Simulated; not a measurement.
# The vacancy V_Na (site 1) in Na3BrO (Pm-3m) at charge +1, part 2 of 2

How does the lattice of Na3BrO (Pm-3m) respond to V_Na (site 1) at charge +1, and which states lie at the filling edge? The model is a cell of 60 host atoms with 1 Na taken out.

Plane-wave PAW DFT, PBEsol and r2SCAN; relaxation and single points of a defect supercell at fixed charge in a uniform background.

So far: Set-up; Relaxation, PBEsol.

### Step 3. Single point

Level of this step: plane-wave PAW DFT, PBEsol; single point of a charged defect supercell on the structure relaxed with PBEsol.

Defect states can disperse in a cell of this size, so the energy is taken again at a 2×2×2 shifted mesh, on the relaxed structure. This run also reports how far each state near the gap is spread.

The sampling is now a 2×2×2 shifted mesh.

Contents of qp1.point/input.yaml:

```yaml
crystal:
  checkpoint: "../qp1.relax_smeared.run"
  host: checkpoint
total_charge: 1
basis:
  ecutwfc: 420
  xc_grid: 2
hamiltonian:
  xc: pbesol
kpoints:
  mp_grid: { grid: [2, 2, 2], shift: [0.5, 0.5, 0.5] }
scf:
  occupations: { method: fermi_dirac, width: 0.01 }
  max_iter: 100
output:
  forces: true
  eigenvalues: true
  charged_corrections:
    epsilon: 3.26
    static_epsilon: 9.4
    defect_position: [0.5, 0.5, 0.25]
  eigenstates: { localisation: true }
  populations: true
  band_densities: [{ bands: [v1, v1] }, { bands: [c1, c1] }]
  write_density: true
  write_potential: true
  volumetric_format: npy
checkpoint:
  read: "../qp1.relax_smeared.run"
  write: "../qp1.point.run"
  compress: false
  write_wavefunctions: false
  write_every: 100000
```

Run with:

```bash
$ dft run input.yaml --threads 4 --pin off --max-ram 7536MiB --backend cpu --events-out ev --progress --plain --runs-dir out
```

Numbers of over 12 decimals in the logs are rounded to 6 here.

The program printed:

```text
[...]
crystal.checkpoint: the structure is that of <dir>, a `relax` run, at its step 4: its result, under pbesol at a charge of 1 e; 59 atoms read, 0 with a starting moment; crystal.structure_sha256 for this input is
[...]
Crystal: 59 atoms, lattice volume = 1124.429 Å³
Basis set: ecut = 420 eV, 22007 PW (Γ), exchange–correlation on 144×180×128 points (8 copies of the dense FFT grid, shifted against one another)
Bands: 294, of which v1, the nominal top of the filled ones, is band 235 counted from 1 (234 counted from 0)
Symmetry: 1 space group operations
[...]
k-points: 4 of 8 (time reversal used)
[...]
Stability of the state it starts from, as read at its close in the unpolarized treatment: not read negative (Ritz values of 1 − χ₀K, real part plus size of imaginary part, from 1.1 to 1.2, by its mixing steps under no symmetry)
[...]
iter 1 solved again at ethr=6.00e-5 eV; its pass at ethr=3.10e-3 eV (dr2=2.82e-1 eV) is discarded
[...]
SCF iter  16: F=-91275.987071 eV  HF=-91275.987071 eV  |F-HF|=5.29e-8  |Δ(HF+E_count)|=   4.41e-9  Δρ=2.64e-6  dr2=8.73e-8  ethr=2.13e-11  ⟨swp⟩=8.2  Hψ=6457  notcnv=0
SCF 1 converged in 16 iterations: F = -91275.987071 eV  dr2 = 8.73e-8
[...]
SCF converged after 16 iterations
Free energy (F): -91275.987071 eV
[...]
Internal energy: -91275.961778 eV  (E = F + TS)
E sigma→0 (E₀):  -91275.974425 eV
Entropy (-TS):   -0.025294 eV (-0.429 meV/atom)
Fermi energy:    3.101682 eV
[...]
--- Forces (eV/Å), atoms counted from 1 ---
  atom   1  Na     0.00359429    -0.00125668    -0.00007997
  atom   2  Na    -0.00092284     0.00047261     0.00100378
  [... 1 atom left out ...]
  atom   4  Na    -0.00763644     0.00184124     0.00089566
  atom   5  Na     0.00864559     0.00346635     0.00078160
  [... 3 atoms left out ...]
  atom   9  Na     0.00183668    -0.00068959     0.00067809
  [... 5 atoms left out ...]
  atom  15  O     -0.00561733     0.00027728     0.00313726
  [... 8 atoms left out ...]
  atom  24  Na     0.00299808    -0.00166569     0.00011788
  [... 9 atoms left out ...]
  atom  34  Na    -0.00741223    -0.00396295     0.00065016
  atom  35  Na     0.00621717    -0.00081771    -0.00073827
  [... 1 atom left out ...]
  atom  37  Na    -0.00467637     0.00102430     0.00070630
  [... 5 atoms left out ...]
  atom  43  O      0.00733784     0.00169047    -0.00154991
  [... 8 atoms left out ...]
  atom  52  Na    -0.00126554     0.00081258    -0.00032240
  [... 7 atoms left out ...]
  max |Σ_I F_I| component: 4.54e-5 eV/Å
--- Charged-cell corrections in eV (Makov–Payne, q = +1.000 e, ε = 3.260 of the electrons, 9.400 with the ions) ---
[...]
E_corr1          = +0.589695  (monopole, q²α_M/2εL)
  F Makov-Payne    = n/a  (the rows are of the electrons' constant alone; dft place-levels tells what screens the charge)
[...]
--- Band table (eV) ---
[...]
[... further k-points left out ...]
--- Löwdin populations: 59 sites ---
  site symbol       q [e]
     0     Na      8.3257
     1     Na      8.3255
  [... 1 atom left out ...]
     3     Na      8.3166
     4     Na      8.3171
  [... 3 atoms left out ...]
     8     Na      8.3172
  [... 5 atoms left out ...]
    14      O      7.1110
  [... 8 atoms left out ...]
    23     Na      8.3172
  [... 9 atoms left out ...]
    33     Na      8.3172
    34     Na      8.3167
  [... 1 atom left out ...]
    36     Na      8.3172
  [... 5 atoms left out ...]
    42      O      7.1109
  [... 8 atoms left out ...]
    51     Na      8.3172
  [... 7 atoms left out ...]
  spilling = 0.004118 (of n_electrons = 470.000000)
--- Band densities, each state counted as filled ---
  window                                       electrons  max residual (eV)  cut levels
  bands: [v1, v1]                               2.000000             5.6e-9           0
  bands: [c1, c1]                               2.000000             7.8e-9           0
```

Wall time 82 s (4 threads of Intel Xeon 6975P-C (Granite Rapids), shared host); peak memory 5.3 GiB; 5 min of CPU time.

Under PBEsol at a 2×2×2 shifted mesh the largest force component on this structure is 0.01 eV/Å.

From eigenstates.tsv, first k-point; energies on the run's zero. The participation number counts the atoms that a state is spread over, of 59; bands count from 0.

```
spin  band  energy (eV)  occupation  participation  largest share on  share
both   230        3.021        2.00           16.4               O15   0.10
both   231        3.023        2.00           12.4               O43   0.14
both   232        3.037        2.00           11.8               O15   0.15
both   233        3.059        1.97           12.7               O43   0.16
both   234        3.087        1.63           16.9               O15   0.09
both   235        3.105        0.85            9.2               O43   0.21
both   236        6.226        0.00           56.8               Na6   0.02
both   237        6.792        0.00           56.9              Br39   0.02
both   238        7.213        0.00           55.9              Br10   0.02
both   239        7.440        0.00           53.3               Na8   0.03
both   240        7.872        0.00           54.6              Na22   0.02
```

Löwdin populations of the atoms near the centre, and their excess over far atoms of the same element, which can also hold differences between inequivalent host sites (the log counts sites from 0):

```
atom  distance from the centre (Å)  electrons  excess
 O15                          2.44      7.111  -0.098
 O43                          2.44      7.111  -0.098
Na35                          2.99      8.317  -0.011
 Na4                          2.99      8.317  -0.011
Na37                          3.10      8.317  -0.011
Na24                          3.10      8.317  -0.011
 Na9                          3.10      8.317  -0.011
Na52                          3.11      8.317  -0.011
```

Electrostatic potential energy in the ab plane at fractional z = 0.250, through the centre, with atoms of Na and O within 0.45 Å of it. With pseudopotentials it is smooth inside the atoms' cores, unlike the true potential.

Ten even steps from '0' (-61 eV) to '9' (9 eV), each cell a mean:
```
99998778999983248998799999999
99861037999988899852379999999
99851268999999999843699866799
99988899999999999999997201699
78999999999999878999997326898
25999999999985115899998889973
47998789999983026999999999963
99841169999998789999999999999
99721379876899999999998657999
99877898423799999999984005899
99999998547999999999984248999
99999999999999999999998899999
99998778999999999999889999999
99985115899999999973259999999
99983137999999999953479865789
99998789999999999998998400589
77999999999998657999998535899
23799999999973006999999889984
46998778999974358999999999974
99961048999998899999999999999
99841269987899999999999766899
99887899632599999999997202799
99999999535898767899986326899
99999999999984005899999889999
```
Columns run along a (10.2 Å; values clipped at the 3rd and 97th percentile), rows up along b (12.8 Å). Atoms in or near the plane, at fractional coordinates: Na at (0.16, 0.16), Na at (0.50, 0.00), Na at (0.85, 0.34), Na at (0.19, 0.41), Na at (0.50, 0.26), Na at (0.83, 0.09), O at (0.01, 0.25), O at (0.33, 0.08), O at (0.68, 0.41), Na at (0.15, 0.66), Na at (0.84, 0.84), Na at (0.17, 0.91), Na at (0.50, 0.74), Na at (0.81, 0.59) and more.

Valence density in the ab plane at fractional z = 0.250, through the centre, with atoms of Na and O within 0.45 Å of it. It is the smooth field of the valence electrons, not physical close to the nuclei.

Values in e/Å³, 13 rows by 16 columns, each cell a mean:
```
 0  0  4  4  0  0  0  3  3  0  3  2  0  0  0  0
 0  1  6  3  0  0  0  0  0  1  3  1  1  6  2  0
 2  0  0  0  0  0  0  1  3  0  0  0  2  6  1  1
 3  0  1  1  0  0  0  5  8  1  0  0  0  0  0  3
 0  2 11  3  1  2  1  0  0  0  0  0  1  2  0  0
 0  0  0  0  3  4  1  0  0  0  0  0  6  8  0  0
 0  0  0  0  0  0  0  0  0  0  0  1  0  0  0  0
 0  0  5 10  1  0  0  0  0  0  4  4  1  0  0  0
 0  0  1  0  0  0  0  0  0  0  1  0  1 11  5  0
 5  1  0  0  0  0  0  7  9  0  0  0  0  0  0  2
 1  1  8  5  0  0  0  1  0  0  0  0  0  0  0  1
 0  0  3  1  1  4  2  0  0  0  0  0  2 10  2  0
 0  0  0  0  1  2  0  3  7  1  0  0  1  3  0  0
```
Columns run along a (10.2 Å), rows up along b (12.8 Å). Atoms in or near the plane, at fractional coordinates: Na at (0.16, 0.16), Na at (0.50, 0.00), Na at (0.85, 0.34), Na at (0.19, 0.41), Na at (0.50, 0.26), Na at (0.83, 0.09), O at (0.01, 0.25), O at (0.33, 0.08), O at (0.68, 0.41), Na at (0.15, 0.66), Na at (0.84, 0.84), Na at (0.17, 0.91), Na at (0.50, 0.74), Na at (0.81, 0.59) and more.

### Step 4. Single point on the relaxed structure, r2SCAN

r2SCAN on the same structure is run to see how far the result rests on the functional, though not on the errors that semilocal functionals share; the sampling changes too, to one point at (¼, ¼, ¼), so differences hold both changes.

The sampling is now one point at (¼, ¼, ¼).

Contents of qp1.r2scan/input.yaml:

```yaml
crystal:
  checkpoint: "../qp1.relax_smeared.run"
  host: checkpoint
total_charge: 1
basis:
  ecutwfc: 500
  xc_grid: 2
hamiltonian:
  xc: r2scan
kpoints:
  mp_grid: { grid: [1, 1, 1], shift: [0.25, 0.25, 0.25] }
scf:
  occupations: { method: fermi_dirac, width: 0.01 }
  max_iter: 100
output:
  forces: true
  eigenvalues: true
  charged_corrections:
    epsilon: 3.26
    static_epsilon: 9.4
    defect_position: [0.5, 0.5, 0.25]
checkpoint:
  write: "../qp1.r2scan.run"
  compress: false
  write_wavefunctions: false
  write_every: 100000
```

The program printed:

```text
[...]
Crystal: 59 atoms, lattice volume = 1124.429 Å³
Basis set: ecut = 500 eV, 28611 PW (Γ), exchange–correlation on 150×192×144 points (8 copies of the dense FFT grid, shifted against one another)
Bands: 294, of which v1, the nominal top of the filled ones, is band 235 counted from 1 (234 counted from 0)
Symmetry: 1 space group operations
[...]
k-points: 1
[...]
SCF iter   1: F=—  HF=-92501.526893 eV  |F-HF|=—  |Δ(HF+E_count)|=         —  Δρ=2.64e-2  dr2=1.08e1  dr2_τ=7.82e-1  ethr=1.77e-3  ⟨swp⟩=7.0  Hψ=1173  notcnv=0  defer=3
[...]
SCF iter   4: F=—  HF=-92501.119907 eV  |F-HF|=—  |Δ(HF+E_count)|=   2.16e-1  Δρ=1.58e-2  dr2=4.92e0  dr2_τ=2.94e-2  ethr=1.67e-3  ⟨swp⟩=1.0  Hψ=240  notcnv=0  defer=33
[...]
--- Forces (eV/Å), atoms counted from 1 ---
  atom   1  Na     0.00224683     0.00546280    -0.00002183
  atom   2  Na    -0.00099808     0.00050308     0.00107698
  [... 1 atom left out ...]
  atom   4  Na     0.00025646    -0.00721497     0.00108553
  atom   5  Na     0.00266559    -0.00388578     0.00102348
  [... 3 atoms left out ...]
  atom   9  Na    -0.00116292    -0.00065445    -0.01171887
  [... 5 atoms left out ...]
  atom  15  O      0.00253245     0.00152304     0.00232662
  [... 8 atoms left out ...]
  atom  24  Na    -0.00345374    -0.00263952     0.01325358
  [... 9 atoms left out ...]
  atom  34  Na    -0.00131838     0.00378970     0.00039583
  atom  35  Na    -0.00177023     0.00838016    -0.00102804
  [... 1 atom left out ...]
  atom  37  Na     0.00167803     0.00188834    -0.01147518
  [... 5 atoms left out ...]
  atom  43  O     -0.00061956     0.00090581    -0.00000783
  [... 8 atoms left out ...]
  atom  52  Na     0.00143486     0.00061637     0.01248533
  [... 7 atoms left out ...]
  max |Σ_I F_I| component: 1.00e-2 eV/Å
[...]
E_corr1          = +0.589695  (monopole, q²α_M/2εL)
[...]
--- Band table (eV) ---
[...]
[key lines of the parts left out:]
SCF converged after 23 iterations
Free energy (F): -92500.993449 eV
Fermi energy:    2.933401 eV
```

The job ended after 39 s (4 threads; peak memory 2.6 GiB; 2.3 min of CPU time).

Under r2SCAN at one point at (¼, ¼, ¼) the largest force component on this structure is 0.01 eV/Å. Filled and empty levels lie 0.02 eV apart, against 0.01 eV under PBEsol at the same k-points.

From the caveats of place-levels on the PBEsol run of this state at a 2×2×2 shifted mesh, each cut to its opening words:

- charge +1: it parts from the run at its places by a charge that spreads by about 3.8 Å along one vector (1.7 Å or more is wide), by its potential at epsilon 3.26, taken [...]
- charge +1: its alignment with the host at atomic sites is doubtful: the mean over the far sites moves by +0.0745 eV from their farther parts to their nearer, more than [...]

### Step 5. What came out

| Item | Value |
| --- | --- |
| charge | +1 |
| total moment | none, the run has no spin polarisation |
| energy over the lowest state of this charge, uncorrected | 0.15 eV |
| energy gained in the first finished relaxation of this state as set up | 0.60 eV, from the randomly displaced start |
| largest displacement from the ideal sites (PBEsol) | 0.26 Å |
| atoms nearest to the centre (PBEsol) | O 2.44, O 2.44, Na 2.99, Na 2.99, Na 3.10, Na 3.10, Na 3.10, Na 3.11, Na 3.11, Na 3.11 Å |
| states at the filling edge | filled in part |

At charge +1 the cell relaxes by 0.60 eV from its start (a figure that depends in part on that start) in its first finished relaxation; after the last one (PBEsol) atoms stand up to 0.26 Å from the ideal sites. place-levels (PBEsol) holds charge +1 at 2 μB (lowest) and 0 μB (0.12 eV over the lowest), and puts (+1/0) at 0.00 eV (with band filling) above the valence top, with a gap of 1.94 eV. Another run of this charge, with another spin or start, lies 0.15 eV lower under PBEsol at a 2×2×2 shifted mesh, a margin that sampling or further relaxation can turn. The energy fell by 0.596 eV from the randomly displaced start; against the sites as typed, Na4 ends farthest off, by 0.26 Å, once the mean shift is taken out. Under PBEsol at a 2×2×2 shifted mesh, some levels at the filling edge are filled in part, under a smearing of 0.01 eV. Fixed occupations did not converge here, and a width of 0.01 eV did. Keep in mind: PBEsol makes the gap too small and tends to spread out bound carriers.

[Logs are printed without paths, hosts, clocks, repeated set-up lines and the standing remarks that a program may print on its own settings, such as how far it seeks lower states.]

[Hosts, paths, dates, database ids (printed as entryN), source tags and the programs' standing remarks are cut or masked in the printed files.]

[A defect's name tells the site on which it was built; relaxed atoms can leave that site.]

[For some hosts the program warned that the k-mesh of the response run may be too coarse for force constants and the static dielectric constant; such warnings are not shown here.]
